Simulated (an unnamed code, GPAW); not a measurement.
## WSO (model structure): converging an optical spectrum

Numerical settings are varied one series at a time, to find where the response of WSO (model structure) stops changing. The cell is first relaxed with the unnamed code.

Main program and level: GPAW 26.7.0; DFT, PBE, plane-wave PAW (GPAW data sets), scalar-relativistic, RPA, optical limit.

## (1) Set-up

The cell holds 3 atoms: 1 W, 1 S and 1 O. Its edges and angles: a = 2.860 Å, b = 2.860 Å, c = 29.470 Å, α = 90.0°, β = 90.0°, γ = 60.0°. The S of the upper face replaced by O in a single layer of WS2. Vacuum lies along c. The height across the vacuum is the one that the program set for its solve, not the one typed.

As a file:

```cif
data_structure
_symmetry_space_group_name_H-M 'P 1'
_symmetry_Int_Tables_number 1
_cell_length_a 2.8600
_cell_length_b 2.8600
_cell_length_c 29.4700
_cell_angle_alpha 90.000
_cell_angle_beta 90.000
_cell_angle_gamma 60.000
_cell_volume 208.76
loop_
_atom_site_label
_atom_site_type_symbol
_atom_site_fract_x
_atom_site_fract_y
_atom_site_fract_z
_atom_site_occupancy
W1 W 0.33333 0.33333 0.32400 1
S2 S 0.00000 0.00000 0.27647 1
O3 O 0.00000 0.00000 0.37267 1
```

## (2) Relaxation

Spectra hang on bond lengths, so the cell is first brought to its minimum.

input.yaml

```yaml
crystal:
  lattice:
    - [2.8600274251, 0.0, 0.0]
    - [1.4300137125, 2.4768564056, 0.0]
    - [0.0, 0.0, 19.130357]
  atoms:
    - { symbol: W, position: [0.3333333333, 0.3333333333, 0.49911008] }
    - { symbol: S, position: [0.0, 0.0, 0.4259033] }
    - { symbol: O, position: [0.0, 0.0, 0.5740967] }
  periodic: [true, true, false]
kpoints:
  mp_grid: { grid: [9, 9, 1] }
scf:
  occupations: { method: fermi_dirac, width: 0.05 }
hamiltonian:
  xc: pbe
output:
  forces: true
  stress: true
relax:
  f_tol: 0.02
  max_steps: 50
  cell: {}
```

Launch:

```bash
dft run input.yaml --threads 1 --pin off --max-ram 5120MiB --backend cpu --events-out ev --progress --plain --runs-dir out
```

Numbers of over 12 decimals in the logs are rounded to 6 here.

The log of the run:

```text
[...]
cell:  # Å, volume = 230.5264 Å³
    - [3.005419, 3.03349772480701e-11, 0]
    - [1.502710, 2.602770, 0]
    - [0, 0, 29.469985]
  atoms:
    - { symbol: W, position: [0.333333, 0.333333, 0.329690] }
    - { symbol: S, position: [-3.383337833095626e-17, 1.1307827102902982e-17, 0.274207] }
    - { symbol: O, position: [-3.536724908935262e-17, 1.1307827102902972e-17, 0.369246] }
[key lines of the parts left out:]
SCF converged after 7 iterations
Free energy (F): -11855.677233 eV
Fermi energy:    -4.855362 eV
P = ½ c Tr σ = -0.0108 N/m
```

Elapsed: 43 s, on 1 thread of Intel Xeon at 2.70GHz, shared host; peak memory 0.45 GiB.

The relaxation ends with a largest force component of 0.0068 eV/Å.

## (3) Ground state

First the ground state: is it a metal or has it a gap?

The cell differs from the one that the last finished run ended in (c 29.470 → 19.130 Å).

gs.py

```python
from ase import Atoms
from ase.dft.bandgap import bandgap
from gpaw import GPAW, PW, FermiDirac

atoms = Atoms(['W', 'S', 'O'],
              cell=[[3.005419393717, 0.000000000029, 0.000000000000],
                    [1.502709696834, 2.602769544000, 0.000000000000],
                    [0.000000000000, 0.000000000000, 19.130357000000]],
              scaled_positions=[[0.333333333333, 0.333333333333, 0.512267396300],
                                [1.000000000000, 0.000000000000, 0.426797688700],
                                [1.000000000000, 0.000000000000, 0.573202311300]],
              pbc=[True, True, False])
atoms.calc = GPAW(mode=PW(500), xc='PBE', kpts={'size': (9, 9, 1), 'gamma': True},
                  occupations=FermiDirac(0.05), maxiter=150, txt='gs.txt')
print('energy (eV)', atoms.get_potential_energy())
print('Fermi level (eV)', atoms.calc.get_fermi_level())
print('valence electrons', atoms.calc.get_number_of_electrons())
print('gap (eV)', bandgap(atoms.calc, output=None)[0])
print('direct gap (eV)', bandgap(atoms.calc, direct=True, output=None)[0])
atoms.calc.write('gs.gpw')
```

Launch:

```bash
OMP_NUM_THREADS=1 python gs.py
```

The log of the run:

```text
__  _  _
 | _ |_)|_||  |
 |__||  | ||/\| - 26.7.0

Versions:
  Python: 3.12.14
  ASE:    3.29.0
  Numpy:  2.5.5
  Scipy:  1.18.1
  Libxc:  7.0.0

Input parameters:
  mode=PW(ecut=500.0),
  kpts=MonkhorstPack(size=(9, 9, 1), gamma=True),
  maxiter=150,
  occupations=Occupations(name='fermi-dirac', width=0.05, fixmagmom=False),
  xc=XC(name='PBE')

Diagonalizing LCAO Hamiltonian
Converting LCAO to pw mode

           O
[...]
|         18 |         3.352 |     0.000 |
|         19 |         4.265 |     0.000 |

Gap: 1.545 eV
Transition (v -> c):
  (s=0, k=0, n=12, [0.00, 0.00, 0.00]) -> (s=0, k=4, n=13, [0.33, -0.33, 0.00])
Direct/indirect transitions are different
Direct gap: 2.327 eV
Transition at: (s=0, k=0, n=12, [0.00, 0.00, 0.00])
vacuum-level: 4.184  # V

--- standard output ---
energy (eV) -24.305146
Fermi level (eV) -0.658843
valence electrons 26.0
gap (eV) 1.544673
direct gap (eV) 2.326563
[key lines of the parts left out:]
Converged in 15 steps
Free energy:     -24.305146
dipole moment: (5.527176, -17.733026, -0.090400)  # |e|*Ang
```

There is a gap, 1.54 eV on this mesh (points off the mesh can give less), so no carriers' term is needed.

## (4) Bands for the response

The response needs many more empty bands than the density does.

nscf.py

```python
from ase.dft.bandgap import bandgap
from gpaw import GPAW, FermiDirac

calc = GPAW('gs.gpw').fixed_density(kpts={'size': (22, 22, 1), 'gamma': True}, nbands=55, convergence={'bands': 49},
                                    occupations=FermiDirac(0.001), txt='nscf.txt')
print('gap (eV)', bandgap(calc, output=None)[0])
print('direct gap (eV)', bandgap(calc, direct=True, output=None)[0])
print('top band over the Fermi level (eV)', min(calc.get_eigenvalues(kpt=k)[48] for k in range(len(calc.get_ibz_k_points()))) - calc.get_fermi_level())
calc.write('full.gpw', mode='all')
```

Launch:

```bash
OMP_NUM_THREADS=1 python nscf.py
```

The log of the run:

```text
Diagonalizing LCAO Hamiltonian
Converting LCAO to pw mode
convergence criteria:
- Maximum integral of absolute [eigenst]ate change: 4e-08 eV^2 / valence electron
maximum number of iterations: 150

SCF iterations
|iter     |      energy | eigst |  dens |
|iter:   1||             | +3.50 |       |
|iter:   2||             | +2.11 |       |
|iter:   3||             | +1.07 |       |
[...]
|iter:  14||             | -6.67 |       |
|iter:  15||             | -7.08 |       |
|iter:  16||             | -7.56c|       |
SCF steps: 16
  __  _  _
 | _ |_)|_||  |
 |__||  | ||/\| - 26.7.0

Versions:
  Python: 3.12.14
  ASE:    3.29.0
  Numpy:  2.5.5
  Scipy:  1.18.1
  Libxc:  7.0.0

Input parameters:
  mode=PW(ecut=500.0),
  convergence={'bands': 49},
  gpts=array([ 16,  16, 100]),
  kpts=MonkhorstPack(size=(22, 22, 1), gamma=True),
  maxiter=150,
  nbands=55,
  occupations=Occupations(name='fermi-dirac', width=0.001, fixmagmom=False),
  parallel={},
  xc=XC(name='PBE')

--- standard output ---
gap (eV) 1.573289
direct gap (eV) 2.319061
top band over the Fermi level (eV) 20.777826
```

## (5) Dielectric function, RPA

Local fields let the induced charge screen the field inside the cell, which as a rule lowers ε, most along directions where the density is uneven.

df.py

```python
from gpaw.response.df import DielectricFunction

df = DielectricFunction('full.gpw', frequencies={'type': 'nonlinear', 'domega0': 0.03, 'omega2': 8},
                        ecut=60,
                        eta=0.15,
                        nbands=49,
                        truncation='2D',
                        txt='df.txt')
for direction in ['x']:
    df.get_polarizability(xc='RPA', direction=direction, filename=f'df_{direction}.csv')
```

Launch:

```bash
OMP_NUM_THREADS=1 python df.py
```

The log of the run:

```text
Using integrator: PointIntegrator
NonLinearFrequencyDescriptor(from 0.000 to 101.651 eV, 542 points)
Nonperiodic BCs:  [False False  True]
Using integrator: PointIntegrator
NonLinearFrequencyDescriptor(from 0.000 to 101.651 eV, 542 points)
Nonperiodic BCs:  [False False  True]

Calculating chi0 body with:
    Ground state adapter containing:
    Number of spins: 1
    Number of kpoints: 484
    Number of irreducible kpoints: 52
    Number of completely occupied states: 13
    Number of partially occupied states: 13

    Linear response parametrization:
    q_c: [0.0, 0.0, 0.0]
[...]
Calculating chi0 optical extensions with:
    Ground state adapter containing:
    Number of spins: 1
    Number of kpoints: 484
    Number of irreducible kpoints: 52
    Number of completely occupied states: 13
    Number of partially occupied states: 13

    Linear response parametrization:
    Number of frequency points: 542
    Planewave cutoff: 60.0
    Number of bands: 49
    Number of planewaves: 139
    Broadening (eta): 0.15
Integrating chi0 head and wings.

Symmetries of q_c:
    Direct symmetries (Uq -> q): 6
    Indirect symmetries (TUq -> q): 6
In total 12 allowed symmetries.

52 groups of equivalent kpoints. 89.256198% reduction.

Integral kind: spectral function wings
```

Values under the direct gap are tails of Lorentzian lines. Absorbance of the free sheet, E ∥ x against photon energy; read off at these points:

```csv
photon energy (eV),"absorbance of the free sheet, E ∥ x (%)"
0.00,0
0.50,0.0140
1.00,0.0656
1.50,0.205
2.00,0.749
2.50,5.37
3.00,8.86
3.38,11.5
3.50,11.2
4.00,9.64
4.50,12.0
5.00,18.5
5.50,13.3
6.00,13.1
6.50,11.0
7.00,9.59
7.50,11.6
8.00,11.3
8.50,13.2
8.58,13.3
9.00,11.7
9.50,8.77
10.00,7.93
10.31,9.63
10.50,9.06
11.00,7.72
11.50,8.30
12.00,7.62
12.50,8.35
13.00,5.24
13.50,5.25
14.00,6.10
14.50,5.46
```

## (6) K-mesh of the sum at mesh points

A plain sum over mesh points converges slowly, because sharp features of the joint density of states are sampled at few places.

df.py is that of step 5.

Each run of this series follows a band step on its own mesh, and only the first axis is run.

```csv
k-mesh of the sum at mesh points,static polarisability along x (Å),against the last (%),curve against the last (%)
9×9×1,4.503,+0.10,6.6
11×11×1,4.5,+0.03,4.2
15×15×1,4.499,+0.01,2.0
22×22×1,4.498,+0.00,0.0
```

The curve's departure is the area between Im ε of a run and of the last, over the area under the last, as far as both reach.

The runs together. Absorbance of the free sheet against photon energy; read off at these points:

```csv
photon energy (eV),9×9×1 (%),15×15×1 (%),22×22×1 (%)
0.00,0,0,0
0.50,0.0141,0.0140,0.0140
1.00,0.0660,0.0656,0.0656
1.50,0.207,0.205,0.205
2.00,0.769,0.750,0.749
2.50,5.97,5.31,5.37
3.00,9.53,9.08,8.86
3.50,12.1,11.2,11.2
4.00,9.81,9.65,9.64
4.50,12.3,12.0,12.0
5.00,18.2,18.4,18.5
5.50,12.3,13.6,13.3
5.77,14.7,12.4,13.1
6.00,14.1,13.2,13.1
6.50,10.4,10.8,11.0
7.00,9.06,10.1,9.59
7.50,11.7,11.7,11.6
7.61,12.4,11.6,11.9
8.00,10.4,11.3,11.3
8.50,13.8,13.3,13.2
8.58,13.8,13.4,13.3
8.64,13.9,13.1,13.1
9.00,11.7,11.7,11.7
9.50,8.23,8.57,8.77
10.00,8.72,8.06,7.93
10.50,8.35,9.11,9.06
11.00,6.71,7.97,7.72
11.50,8.54,8.09,8.30
12.00,8.37,7.73,7.62
12.50,8.35,8.33,8.35
13.00,5.25,5.35,5.24
13.50,5.67,5.17,5.25
14.00,5.92,6.00,6.10
14.50,4.81,5.37,5.46
```

Even the cheapest run, 9×9×1, lies within 1 % of the last. The whole curve is within 5 % from 11×11×1 on.

## (7) Number of bands

Each empty band adds transitions at higher energy and a little to the static response.

Edit df.py of step 6 so:

```diff
@@ -5,3 +5,3 @@
                         eta=0.15,
-                        nbands=49,
+                        nbands=16,
                         truncation='2D',
```

The other runs of the series differ from it in this setting alone.

```csv
number of bands,static polarisability along x (Å),against the last (%),main peak (eV)
16 bands,3.723,-17.24,4.97
18 bands,4.145,-7.85,4.97
24 bands,4.385,-2.53,4.97
35 bands,4.472,-0.59,4.97
49 bands,4.498,+0.00,4.97
```

The runs together. The absorbance of the free sheet by photon energy; read off at these points:

```csv
photon energy (eV),16 bands (%),24 bands (%),49 bands (%)
0.000,0,0,0
0.250,0.00319,0.00335,0.00337
0.500,0.0132,0.0139,0.0140
0.750,0.0318,0.0332,0.0335
1.000,0.0622,0.0650,0.0656
1.250,0.112,0.116,0.117
1.500,0.195,0.203,0.205
1.750,0.351,0.364,0.368
2.000,0.715,0.738,0.749
2.250,2.02,2.08,2.12
2.500,5.14,5.28,5.37
2.750,7.20,7.36,7.46
3.000,8.58,8.78,8.86
3.250,10.5,10.7,10.8
3.385,11.4,11.5,11.6
3.500,11.1,11.2,11.2
3.750,9.58,9.63,9.57
4.000,9.56,9.66,9.64
4.250,13.4,13.4,13.3
4.500,11.9,12.0,12.0
4.750,14.4,14.6,14.6
5.000,18.3,18.5,18.5
5.250,14.1,15.1,15.1
5.500,11.2,13.3,13.3
5.750,11.0,13.1,13.1
6.000,11.7,13.1,13.1
```

From 35 bands on, the result stays within 1 % of the last run.

## (8) Local-field cutoff

This series holds local fields. The dielectric matrix grows with this cutoff, and its cost grows faster.

Edit df.py of step 7 so:

```diff
@@ -3,5 +3,5 @@
 df = DielectricFunction('full.gpw', frequencies={'type': 'nonlinear', 'domega0': 0.03, 'omega2': 8},
-                        ecut=60,
+                        ecut=10,
                         eta=0.15,
-                        nbands=16,
+                        nbands=49,
                         truncation='2D',
```

The other runs of the series differ from it in this setting alone.

```csv
local-field cutoff,static polarisability along x (Å),against the last (%),main peak (eV),curve against the last (%)
10 eV,4.765,+10.97,4.96,11.1
20 eV,4.765,+10.97,4.96,11.1
40 eV,4.526,+5.40,4.97,5.4
60 eV,4.498,+4.77,4.97,4.6
100 eV,4.378,+1.96,4.98,1.7
150 eV,4.294,+0.00,4.99,0.0
```

The runs together. Table of absorbance of the free sheet by photon energy; read off at these points:

```csv
photon energy (eV),10 eV (%),60 eV (%),150 eV (%)
0.00,0,0,0
0.50,0.0157,0.0140,0.0127
1.00,0.0746,0.0656,0.0593
1.50,0.240,0.205,0.183
2.00,0.942,0.749,0.653
2.50,6.96,5.37,4.63
3.00,9.84,8.86,7.85
3.30,11.0,11.1,10.1
3.50,9.88,11.2,10.8
4.00,9.01,9.64,9.15
4.50,12.1,12.0,11.9
5.00,19.4,18.5,18.4
5.50,13.6,13.3,13.2
6.00,13.8,13.1,12.9
6.50,11.3,11.0,11.1
7.00,10.2,9.59,9.37
7.50,12.2,11.6,11.0
8.00,11.8,11.3,10.9
8.50,14.0,13.2,12.9
8.58,13.9,13.3,13.2
8.64,13.7,13.1,13.2
9.00,12.1,11.7,12.1
9.50,9.30,8.77,9.20
10.00,8.86,7.93,8.27
10.50,9.10,9.06,9.61
11.00,8.06,7.72,8.12
11.50,9.28,8.30,8.70
12.00,9.06,7.62,7.86
12.34,9.94,8.03,8.16
12.50,9.30,8.35,8.52
13.00,5.44,5.24,5.36
13.50,6.12,5.25,5.30
14.00,6.67,6.10,6.18
14.50,6.00,5.46,5.56
```

The last two runs still differ by 2.0 %, so the local-field cutoff isn't converged to 1 % within this series. The whole curve is within 5 % from 60 eV on.

## (9) Summary of results

| Property | Result |
| --- | --- |
| k-mesh of the sum at mesh points | 9×9×1 (4.503 Å) |
| number of bands | 35 bands (4.472 Å) |
| local-field cutoff | not converged (4.294 Å) |

**Reading.** Settings that hold the static response within 1 %: number of bands: 35 bands; k-mesh of the sum at mesh points: 9×9×1. Not converged here: local-field cutoff. The static response is most sensitive to the number of bands, where the cheapest run is off by 17.2 %. For the whole curve within 5 %: k-mesh of the sum at mesh points: 11×11×1; local-field cutoff: 60 eV. Converging each setting alone doesn't prove that they hold together. Convergence concerns the numerics only. Excitons and phonon-assisted transitions are missing; PBE gaps are as a rule too small, which pulls the onset down and the polarisability up. Spin-orbit coupling is left out although heavy atoms are present. The sum runs over mesh points, so small or evenly spaced maxima can still be ripples of the mesh. GPAW gives the polarisability directly, with the Coulomb interaction cut off across the sheet. The mesh misses the corner K of the hexagonal zone, so gaps read from it can be too wide where band edges lie there. In this version of GPAW the matrix elements of the optical limit are incomplete, which can lower ε − 1 by up to a tenth where first-row anions or d states rule, and shift it by more in d metals.

[Machine, clock and banner lines and Python warnings are left out of the logs.]

[Logs are printed without paths, hosts, clocks, repeated set-up lines and the standing remarks that a program may print on its own settings, such as how far it seeks lower states.]

[Hosts, paths, dates, database ids (printed as entryN), source tags and the programs' standing remarks are cut or masked in the printed files.]
